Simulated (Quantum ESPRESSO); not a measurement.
# Angle-resolved view of the (100) face of bcc Be (8-atom slab), part 4 of 8

Aim: the bands that angle-resolved photoemission would see on the (100) face of bcc Be (8-atom slab), and the vacuum level.

Quantum ESPRESSO 7.5; DFT, PBEsol, plane waves, ultrasoft GBRV pseudopotentials, scalar-relativistic.

So far. Step 2 (The crystal that the slab is cut from): The run ends at a pressure of -1.94 GPa.

This is not the structure that Be takes at ambient pressure and room temperature (hexagonal, No. 194); it is a model or a phase of other conditions.

### 6. Projected DOS and spectra

projwfc.x splits the states by atom and shell, which the spectra need, since each shell has its own cross section.

Input file projwfc.in:

```
&projwfc
  prefix = 'pes'
  outdir = './tmp'
  filpdos = 'pes'
  ngauss = 0
  degauss = 0.01102
  DeltaE = 0.05
  Emin = -27.35
  Emax = 14.65
/
```

Command:

```
$ OMP_NUM_THREADS=1 mpirun -n 4 projwfc.x -in projwfc.in > projwfc.out
```

The program printed:

```text
[banner, memory and clock lines left out]
Program PROJWFC v.7.5 starts

          URL

     ./tmp/pes.save/

     IMPORTANT: XC functional enforced from input :
     Exchange-correlation= PBESOL
                           (   1   4  10   8   0   0   0)
     Any further DFT definition will be discarded
     Please, verify this is what you really want

     negative rho (up, down):  4.744E-05 0.000E+00

     Gaussian broadening (read from input): ngauss,degauss=   0    0.011020

     Calling projwave ....
     one sub-group per band group will be used

     linear algebra parallelized on   4 procs

  Problem Sizes
  natomwfc =           40
  nx       =           20
  nbnd     =           24
  nkstot   =           36
  npwx     =         1009
  nkb      =          112

     Atomic states used for projection
     (read from pseudopotential files):

     state #   1: atom   1 (Be ), wfc  1 (l=0 m= 1)
     state #   2: atom   1 (Be ), wfc  2 (l=0 m= 1)
     state #   3: atom   1 (Be ), wfc  3 (l=1 m= 1)
     state #   4: atom   1 (Be ), wfc  3 (l=1 m= 2)
     state #   5: atom   1 (Be ), wfc  3 (l=1 m= 3)
     state #   6: atom   2 (Be ), wfc  1 (l=0 m= 1)
     state #   7: atom   2 (Be ), wfc  2 (l=0 m= 1)
     state #   8: atom   2 (Be ), wfc  3 (l=1 m= 1)
     state #   9: atom   2 (Be ), wfc  3 (l=1 m= 2)
     state #  10: atom   2 (Be ), wfc  3 (l=1 m= 3)
     state #  11: atom   3 (Be ), wfc  1 (l=0 m= 1)
     state #  12: atom   3 (Be ), wfc  2 (l=0 m= 1)
     state #  13: atom   3 (Be ), wfc  3 (l=1 m= 1)
     state #  14: atom   3 (Be ), wfc  3 (l=1 m= 2)
     state #  15: atom   3 (Be ), wfc  3 (l=1 m= 3)
     state #  16: atom   4 (Be ), wfc  1 (l=0 m= 1)
[...]
state #  33: atom   7 (Be ), wfc  3 (l=1 m= 1)
     state #  34: atom   7 (Be ), wfc  3 (l=1 m= 2)
     state #  35: atom   7 (Be ), wfc  3 (l=1 m= 3)
     state #  36: atom   8 (Be ), wfc  1 (l=0 m= 1)
     state #  37: atom   8 (Be ), wfc  2 (l=0 m= 1)
     state #  38: atom   8 (Be ), wfc  3 (l=1 m= 1)
     state #  39: atom   8 (Be ), wfc  3 (l=1 m= 2)
     state #  40: atom   8 (Be ), wfc  3 (l=1 m= 3)

 k =   0.0000000000  0.0000000000  0.0000000000
==== e(   1) =   -97.73767 eV ====
     psi = 0.480*[#   1]+0.480*[#  36]+0.011*[#   8]+0.011*[#  33]+0.005*[#   7]
          +0.005*[#  32]+0.003*[#  13]+0.003*[#  28]
    |psi|^2 = 1.000
==== e(   2) =   -97.73763 eV ====
     psi = 0.481*[#   1]+0.481*[#  36]+0.010*[#   8]+0.010*[#  33]+0.006*[#   7]
          +0.006*[#  32]+0.002*[#  13]+0.002*[#  28]
    |psi|^2 = 1.000
==== e(   3) =   -97.09326 eV ====
     psi = 0.467*[#  11]+0.467*[#  26]+0.009*[#  16]+0.009*[#  21]+0.008*[#   8]
          +0.008*[#  33]+0.006*[#  17]+0.006*[#  22]+0.005*[#   7]+0.005*[#  32]
          +0.002*[#  18]+0.002*[#  23]+0.001*[#   3]+0.001*[#  38]+0.001*[#   2]
          +0.001*[#  37]
    |psi|^2 = 1.000
==== e(   4) =   -97.09253 eV ====
     psi = 0.465*[#  11]+0.465*[#  26]+0.018*[#  18]+0.018*[#  23]+0.007*[#   8]
          +0.007*[#  33]+0.004*[#  16]+0.004*[#  21]+0.003*[#   7]+0.003*[#  32]
          +0.001*[#  12]+0.001*[#  27]
    |psi|^2 = 1.000
==== e(   5) =   -97.00538 eV ====
     psi = 0.460*[#  16]+0.460*[#  21]+0.014*[#  13]+0.014*[#  28]+0.010*[#  11]
          +0.010*[#  26]+0.009*[#  18]+0.009*[#  23]+0.006*[#  12]+0.006*[#  27]

    |psi|^2 = 1.000
==== e(   6) =   -96.98246 eV ====
     psi = 0.475*[#  16]+0.475*[#  21]+0.009*[#  17]+0.009*[#  22]+0.006*[#  18]
          +0.006*[#  23]+0.005*[#  11]+0.005*[#  26]+0.003*[#  13]+0.003*[#  28]
          +0.002*[#  12]+0.002*[#  27]
    |psi|^2 = 1.000
==== e(   7) =   -96.74449 eV ====
     psi = 0.474*[#   6]+0.474*[#  31]+0.007*[#  13]+0.007*[#  28]+0.006*[#   3]
          +0.006*[#  38]+0.005*[#   2]+0.005*[#  37]+0.004*[#  12]+0.004*[#  27]

    |psi|^2 = 1.000
==== e(   8) =   -96.74444 eV ====
     psi = 0.474*[#   6]+0.474*[#  31]+0.009*[#  13]+0.009*[#  28]+0.006*[#   3]
          +0.006*[#  38]+0.004*[#   2]+0.004*[#  37]+0.003*[#  12]+0.003*[#  27]
          +0.002*[#  18]+0.002*[#  23]+0.001*[#   7]+0.001*[#  32]
    |psi|^2 = 1.000
==== e(   9) =    -9.10517 eV ====
     psi = 0.173*[#  17]+0.173*[#  22]+0.134*[#  12]+0.134*[#  27]+0.077*[#   7]
          +0.077*[#  32]+0.031*[#   2]+0.031*[#  37]+0.025*[#   8]+0.025*[#  33]
          +0.021*[#   3]+0.021*[#  38]+0.013*[#  13]+0.013*[#  28]+0.012*[#  16]
          +0.012*[#  21]+0.009*[#  11]+0.009*[#  26]+0.004*[#   6]+0.004*[#  31]
          +0.002*[#  18]+0.002*[#  23]
    |psi|^2 = 0.999
==== e(  10) =    -8.35227 eV ====
     psi = 0.122*[#  18]+0.122*[#  23]+0.117*[#   7]+0.117*[#  32]+0.092*[#  12]
          +0.092*[#  27]+0.059*[#   2]+0.059*[#  37]+0.033*[#  13]+0.033*[#  28]
          +0.033*[#   3]+0.033*[#  38]+0.014*[#  17]+0.014*[#  22]+0.011*[#   6]
          +0.010*[#  11]+0.010*[#  26]+0.011*[#  31]+0.003*[#   1]+0.003*[#   8]
          +0.003*[#  33]+0.003*[#  36]+0.002*[#  16]+0.002*[#  21]
    |psi|^2 = 0.999
==== e(  11) =    -7.11967 eV ====
     psi = 0.174*[#  13]+0.174*[#  28]+0.084*[#   7]+0.084*[#  32]+0.077*[#   2]
          +0.077*[#  37]+0.047*[#  18]+0.047*[#  23]+0.040*[#  17]+0.040*[#  22]
          +0.032*[#   8]+0.032*[#  33]+0.019*[#   3]+0.019*[#  38]+0.008*[#   6]
          +0.008*[#  31]+0.008*[#  16]+0.008*[#  21]+0.006*[#   1]+0.006*[#  36]
          +0.003*[#  12]+0.003*[#  27]
    |psi|^2 = 0.999
==== e(  12) =    -5.43624 eV ====
     psi = 0.160*[#   8]+0.160*[#  33]+0.095*[#   2]+0.095*[#  37]+0.078*[#  18]
[...]
+0.001*[#   6]+0.001*[#  31]
    |psi|^2 = 0.998
==== e(  13) =    -3.46837 eV ====
     psi = 0.208*[#   8]+0.208*[#  33]+0.114*[#   2]+0.114*[#  37]+0.089*[#  18]
[...]
+0.003*[#  11]+0.003*[#  26]+0.003*[#  36]
    |psi|^2 = 0.992
==== e(  14) =    -1.44272 eV ====
     psi = 0.130*[#   3]+0.130*[#  38]+0.113*[#  13]+0.113*[#  28]+0.092*[#   2]
[...]
+0.020*[#  17]+0.020*[#  22]+0.008*[#   7]+0.008*[#  32]
    |psi|^2 = 0.977
==== e(  15) =     0.61019 eV ====
     psi = 0.277*[#   3]+0.277*[#  38]+0.127*[#  18]+0.127*[#  23]+0.042*[#   2]
[...]
+0.004*[#   8]+0.004*[#  33]+0.002*[#   7]+0.002*[#  32]
    |psi|^2 = 0.976
==== e(  16) =     2.68533 eV ====
     psi = 0.289*[#   3]+0.289*[#  38]+0.102*[#  13]+0.102*[#  28]+0.079*[#   8]
[...]
+0.002*[#  32]
    |psi|^2 = 0.992
[...]
+0.005*[#   2]+0.005*[#  37]+0.001*[#  17]+0.001*[#  22]
[...]
+0.002*[#   7]+0.002*[#  32]
[...]
+0.001*[#  36]
[...]
+0.012*[#  40]
[...]
+0.013*[#  25]
[...]
+0.013*[#  25]
[...]
k =   0.0000000000  0.0714285714  0.0000000000
[...]
+0.005*[#  32]+0.002*[#  13]+0.002*[#  28]
[...]
+0.004*[#  32]+0.002*[#  13]+0.002*[#  28]
[...]
+0.002*[#  18]+0.002*[#  23]+0.001*[#   3]+0.001*[#  38]
[...]
+0.002*[#  12]+0.002*[#  27]
[...]
+0.001*[#  19]+0.001*[#  20]+0.001*[#  24]+0.001*[#  25]
[...]
+0.002*[#  12]+0.002*[#  27]
[...]
+0.002*[#  18]+0.002*[#  23]+0.001*[#   7]+0.001*[#  32]
[...]
+0.001*[#   7]+0.001*[#  32]
[...]
+0.002*[#  40]+0.002*[#  18]+0.002*[#  23]
[...]
+0.002*[#  21]
[...]
+0.002*[#  19]+0.002*[#  20]+0.002*[#  24]+0.002*[#  25]
[...]
+0.001*[#   3]+0.001*[#  38]
[...]
+0.002*[#  11]+0.002*[#  26]
[...]
+0.001*[#  24]+0.001*[#  25]
[...]
+0.002*[#  29]+0.002*[#  30]
[...]
+0.002*[#  29]+0.002*[#  30]+0.002*[#   7]+0.002*[#  32]
[...]
+0.002*[#   3]+0.002*[#  38]
[...]
+0.003*[#  27]+0.001*[#  17]+0.001*[#  22]
[...]
+0.003*[#  33]+0.002*[#   2]+0.002*[#  37]
[...]
+0.012*[#  40]
[...]
+0.001*[#  27]
[...]
+0.013*[#  25]
[...]
k =   0.0000000000  0.1428571429  0.0000000000
[...]
+0.001*[#  40]
[...]
+0.001*[#  40]
[...]
+0.001*[#  38]
[...]
+0.001*[#  35]
[...]
+0.001*[#  15]+0.001*[#  29]+0.001*[#  30]
[...]
+0.001*[#  12]+0.001*[#  27]
[...]
+0.001*[#  29]+0.001*[#  30]
[...]
+0.004*[#  31]+0.001*[#  18]+0.001*[#  23]
[...]
+0.006*[#   1]+0.006*[#  36]+0.002*[#  12]+0.002*[#  27]
[...]
+0.002*[#  35]
[...]
+0.004*[#  13]+0.004*[#  28]+0.001*[#  18]+0.001*[#  23]
[...]
k =   0.0000000000  0.2142857143  0.0000000000
[...]
+0.002*[#   7]+0.002*[#  32]+0.002*[#  39]+0.002*[#  40]
[...]
+0.002*[#  30]+0.002*[#  12]+0.002*[#  27]
[...]
+0.001*[#   9]+0.001*[#  10]+0.001*[#  34]+0.001*[#  35]
[...]
+0.002*[#  30]+0.002*[#   2]+0.002*[#  37]
[...]
+0.004*[#  31]+0.001*[#  18]+0.001*[#  23]
[...]
+0.006*[#   1]+0.006*[#  36]+0.001*[#  12]+0.001*[#  27]
[...]
+0.002*[#  38]+0.002*[#  16]+0.002*[#  21]
[...]
+0.002*[#  27]+0.001*[#   8]+0.001*[#  33]
[...]
+0.004*[#  24]+0.004*[#  25]+0.003*[#   2]+0.003*[#  37]
[...]
k =   0.0000000000  0.2857142857  0.0000000000
[...]
k =   0.0000000000  0.3571428571  0.0000000000
[...]
k =   0.0000000000  0.4285714286  0.0000000000
[...]
k =   0.0000000000 -0.5000000000  0.0000000000
[...]
k =   0.0714285714  0.0714285714  0.0000000000
[...]
k =   0.0714285714  0.1428571429  0.0000000000
[...]
+0.001*[#   9]+0.001*[#  10]+0.001*[#  34]+0.001*[#  35]
[...]
+0.003*[#  20]+0.003*[#
[... cut ...]
]+0.033*[#  18]+0.033*[#  23]+0.025*[#  14]+0.025*[#  15]
[...]
k =   0.2857142857  0.2857142857  0.0000000000
[...]
+0.002*[#  39]+0.002*[#  40]+0.001*[#   8]+0.001*[#  33]
[...]
+0.002*[#  39]+0.002*[#  40]+0.001*[#   8]+0.001*[#  33]
[...]
+0.001*[#  25]+0.001*[#  29]+0.001*[#  30]
[...]
+0.001*[#  15]+0.001*[#  29]+0.001*[#  30]
[...]
+0.004*[#  33]+0.003*[#   1]+0.003*[#  36]
[...]
+0.003*[#  16]+0.003*[#  21]
[...]
+0.003*[#   3]+0.003*[#  38]+0.002*[#   1]+0.002*[#  36]
[...]
+0.006*[#  22]
[...]
+0.012*[#  40]
[...]
+0.013*[#  25]
[...]
+0.011*[#  34]+0.011*[#  35]
[...]
+0.077*[#  39]+0.077*[#  40]
[...]
+0.004*[#  25]+0.002*[#   2]+0.002*[#  37]
[...]
+0.017*[#  35]
[...]
+0.003*[#  40]+0.002*[#  18]+0.002*[#  23]
[...]
+0.003*[#  40]+0.002*[#  17]+0.002*[#  22]
[...]
+0.009*[#  35]
[...]
+0.002*[#  13]+0.002*[#  28]+0.001*[#  12]+0.001*[#  27]
[...]
k =   0.2857142857  0.3571428571  0.0000000000
[...]
+0.001*[#  39]+0.001*[#  40]
[...]
+0.001*[#  39]+0.001*[#  40]
[...]
+0.001*[#  30]
[...]
+0.001*[#  19]+0.001*[#  20]+0.001*[#  24]+0.001*[#  25]
[...]
+0.001*[#  26]
    |psi|^2 = 1.000
==== e(   6) =   -96.98888 eV ====
     psi = 0.492*[#  16]+0.492*[#  21]+0.004*[#  17]+0.004*[#  22]+0.001*[#  14]
          +0.001*[#  15]+0.001*[#  29]+0.001*[#  30]
    |psi|^2 = 1.000
==== e(   7) =   -96.74187 eV ====
     psi = 0.488*[#   6]+0.488*[#  31]+0.003*[#   7]+0.003*[#  32]+0.002*[#   4]
[...]
+0.001*[#  29]+0.001*[#  30]
    |psi|^2 = 1.000
==== e(   8) =   -96.74180 eV ====
     psi = 0.488*[#   6]+0.488*[#  31]+0.003*[#   7]+0.003*[#  32]+0.002*[#   4]
[...]
+0.001*[#  29]+0.001*[#  30]
    |psi|^2 = 1.000
==== e(   9) =    -5.47096 eV ====
     psi = 0.081*[#  19]+0.081*[#  20]+0.081*[#  24]+0.081*[#  25]+0.060*[#  14]
[...]
+0.002*[#  31]
    |psi|^2 = 0.998
==== e(  10) =    -4.72252 eV ====
     psi = 0.069*[#   9]+0.069*[#  10]+0.069*[#  34]+0.069*[#  35]+0.059*[#  14]
[...]
+0.003*[#  33]+0.002*[#   1]+0.002*[#  36]
    |psi|^2 = 0.998
==== e(  11) =    -3.51728 eV ====
     psi = 0.073*[#  13]+0.073*[#  28]+0.057*[#   9]+0.057*[#  10]+0.057*[#  34]
[...]
+0.002*[#  16]+0.002*[#  21]
    |psi|^2 = 0.997
==== e(  12) =    -1.89489 eV ====
     psi = 0.072*[#   8]+0.072*[#  33]+0.059*[#  18]+0.059*[#  23]+0.049*[#   4]
          +0.049*[#   5]+0.049*[#  39]+0.049*[#  40]+0.042*[#  13]+0.042*[#  28]
          +0.040*[#   2]+0.040*[#  37]+0.032*[#  14]+0.032*[#  15]+0.032*[#  29]
          +0.032*[#  30]+0.022*[#  19]+0.022*[#  20]+0.022*[#  24]+0.022*[#  25]
          +0.019*[#   9]+0.019*[#  10]+0.019*[#  34]+0.019*[#  35]+0.017*[#  12]
          +0.017*[#  27]+0.013*[#  17]+0.013*[#  22]+0.007*[#   7]+0.007*[#  32]
          +0.003*[#   3]+0.003*[#  38]+0.001*[#   1]+0.001*[#  36]
    |psi|^2 = 0.996
==== e(  13) =    -0.93817 eV ====
     psi = 0.108*[#  19]+0.108*[#  20]+0.108*[#  24]+0.108*[#  25]+0.078*[#  14]
          +0.078*[#  15]+0.078*[#  29]+0.078*[#  30]+0.039*[#   9]+0.039*[#  10]
          +0.039*[#  34]+0.039*[#  35]+0.011*[#   4]+0.011*[#   5]+0.011*[#  39]
          +0.011*[#  40]+0.009*[#  17]+0.009*[#  22]+0.008*[#  12]+0.008*[#  27]
          +0.005*[#   7]+0.005*[#  32]+0.002*[#  13]+0.002*[#  28]
```

The job ended after 1.4 s (4 MPI ranks of Intel Xeon 6975P-C (Granite Rapids), shared host; 4.9 s of CPU time).

Numbers from this step:

| Quantity | Value |
| --- | --- |
| zero of energy | Fermi level |
| share of occupied states in no projected shell | 0.0045 of the occupied states in the window |
| DOS at the Fermi level | 1.043 states/eV/cell |

The DOS has structure finer than the step of the table below, so its rows give means over 0.5 eV, whole bins alone (the curve runs from -13.6 to 1.92 eV). Peaks (eV: height): total -7.28: 1.84, -6.58: 1.97, -5.28: 2.86, -4.48: 2.58, -4.08: 2.81, -2.68: 1.92, 0.62: 4.49; Be 2p -5.28: 2.37, -4.48: 2.28, -4.08: 2.48, -3.58: 2.53, -2.68: 1.79, -1.68: 1.63, 0.62: 3.05; Be 2s -10.88: 0.397, -9.48: 0.535, -7.28: 0.459, -5.28: 0.478, 0.52: 1.52.

Table of DOS by E, zero at the Fermi level; means over each step; values in states/eV/cell:

```
E (eV)   total    Be 2p   Be 2s
 -12.5       0        0       0
 -12.0  0.0397  0.00791  0.0318
 -11.5   0.335    0.111   0.224
 -11.0   0.549    0.267   0.282
 -10.5   0.684    0.387   0.297
 -10.0   0.747    0.465   0.282
  -9.5    1.18    0.771   0.408
  -9.0   0.971    0.666   0.304
  -8.5    1.14    0.814   0.326
  -8.0    1.27    0.914   0.354
  -7.5    1.60     1.18   0.415
  -7.0    1.35     1.02   0.322
  -6.5    1.68     1.31   0.361
  -6.0    1.78     1.41   0.370
  -5.5    2.21     1.82   0.382
  -5.0    1.82     1.54   0.264
  -4.5    2.09     1.84   0.243
  -4.0    2.49     2.20   0.269
  -3.5    2.56     2.31   0.230
  -3.0    1.70     1.58   0.114
  -2.5    1.80     1.69  0.0937
  -2.0    1.34     1.26  0.0677
  -1.5    1.15     1.10  0.0444
  -1.0   0.595    0.576  0.0149
  -0.5   0.495    0.478  0.0133
   0.0    1.48     1.15   0.315
   0.5    3.95     2.60    1.30
   1.0    3.17     2.42   0.709
   1.5    1.20    0.942   0.236
```

Sums over each group's atoms; a table of it gives point samples, which can step over narrow peaks. DOS of the group against E, zero at the Fermi level; 7 of 10 lines; values in states/eV:

```
E (eV)  other layers: Be 2p  middle: Be 2p  layer 1: Be 2p  layer 2: Be 2p  layer 3: Be 2p  other layers: Be 2s  middle: Be 2s
 -12.5                    0              0               0               0               0                    0              0
 -12.0              0.00132         4.9e-4          4.1e-4          5.3e-4          3.9e-4              0.00429        0.00631
 -11.5               0.0385         0.0333         0.00865          0.0140          0.0159               0.0657         0.0998
 -11.0               0.0827          0.120          0.0182          0.0251          0.0394                0.105         0.0911
 -10.5                0.116          0.141          0.0271          0.0375          0.0510                0.113         0.0639
 -10.0                0.153          0.153          0.0312          0.0524          0.0695                0.104         0.0668
  -9.5                0.323          0.270          0.0574           0.102           0.163                0.177          0.125
  -9.0                0.229          0.165          0.0467          0.0735           0.109                0.105         0.0764
  -8.5                0.268          0.217          0.0525          0.0945           0.121                0.108         0.0835
  -8.0                0.326          0.236          0.0563           0.138           0.132                0.134         0.0785
  -7.5                0.435          0.288          0.0917           0.185           0.159                0.159         0.0895
  -7.0                0.338          0.282          0.0671           0.143           0.128                0.112         0.0782
  -6.5                0.538          0.350          0.0991           0.228           0.211                0.151         0.0878
  -6.0                0.527          0.404          0.0992           0.239           0.189                0.148         0.0941
  -5.5                0.542          0.527          0.0988           0.230           0.213                0.132         0.0657
  -5.0                0.522          0.478           0.103           0.217           0.202                0.108         0.0387
  -4.5                0.723          0.638           0.166           0.284           0.274                0.115         0.0442
  -4.0                0.882          0.432           0.346           0.300           0.236                0.110         0.0500
  -3.5                0.989          0.438           0.384           0.343           0.261               0.0971         0.0358
  -3.0                0.657          0.268           0.265           0.217           0.175               0.0496         0.0118
  -2.5                0.638          0.397           0.241           0.212           0.186               0.0337         0.0292
  -2.0                0.451          0.252           0.227           0.127          0.0972               0.0299        0.00766
  -1.5                0.420          0.222           0.226           0.101          0.0932               0.0203        0.00143
  -1.0                0.184          0.174          0.0699          0.0414          0.0727              0.00475        0.00390
  -0.5                0.104          0.106          0.0344          0.0276          0.0416              0.00263        0.00303
   0.0                0.451          0.169           0.251          0.0991           0.101               0.0983         0.0348
   0.5                 1.16          0.367           0.744           0.218           0.202                0.623          0.169
   1.0                 1.09          0.415           0.594           0.200           0.299                0.288          0.148
   1.5                0.299          0.252           0.119          0.0605           0.120               0.0495         0.0588
```

This run's widths, added to any smearing of the DOS itself: Gaussian 0.45 eV, Lorentzian 0.1 eV. Intensity against binding energy, zero at the Fermi level; values in % of the maximum within 13 eV:

```
binding energy (eV)  21.2 eV  60 eV  1486.7 eV  5414.7 eV  9251.7 eV
               -1.0    0.613  0.569      0.336      0.323      0.321
               -0.5     1.59   1.48      0.804      0.767      0.761
                0.0     15.6   13.5       5.71       5.30       5.23
                0.5     20.0   15.2       5.01       4.47       4.38
                1.0     23.7   18.1       5.68       5.03       4.92
                1.5     42.3   36.3       13.2       12.0       11.8
                2.0     53.0   45.9       19.5       18.2       17.9
                2.5     66.3   55.8       26.0       24.4       24.2
                3.0     70.0   65.0       34.3       32.6       32.3
                3.5     95.3   93.5       58.1       56.1       55.8
                4.0     96.5   97.4       68.3       66.5       66.2
                4.5     82.9   84.2       64.8       63.3       63.0
                5.0     75.5   82.4       71.2       70.0       69.8
                5.5     85.8   99.3       94.3       93.3       93.1
                6.0     73.7   90.7       92.5       92.0       91.9
                6.5     67.3   83.4       88.5       88.2       88.2
                7.0     59.8   76.2       85.4       85.3       85.3
                7.5     64.9   86.5       99.5       99.5       99.5
                8.0     54.9   74.7       89.0       89.2       89.2
                8.5     49.3   66.4       82.5       82.8       82.8
                9.0     44.3   62.6       79.8       80.1       80.2
                9.5     48.4   70.8       94.2       94.8       94.9
               10.0     34.4   51.3       71.9       72.6       72.7
               10.5     31.7   50.3       74.5       75.3       75.4
               11.0     22.2   43.0       68.5       69.5       69.6
               11.5        -   28.4       50.1       51.0       51.1
               12.0        -   7.16       12.7       12.9       13.0
               12.5        -   1.07       1.63       1.65       1.65
               13.0        -  0.611      0.854      0.862      0.863
               13.5        -  0.435      0.582      0.586      0.587
```

[end of part 4 of 8]

[Logs are printed without paths, hosts, clocks, repeated set-up lines and the standing remarks that a program may print on its own settings, such as how far it seeks lower states.]

[Hosts, paths, dates, database ids (printed as entryN), source tags and the programs' standing remarks are cut or masked in the printed files.]

[Maps of the electrostatic potential energy from the unnamed code leave out the sawtooth potential of an applied field or a dipole correction, so their vacuum need not be flat; work functions include it.]
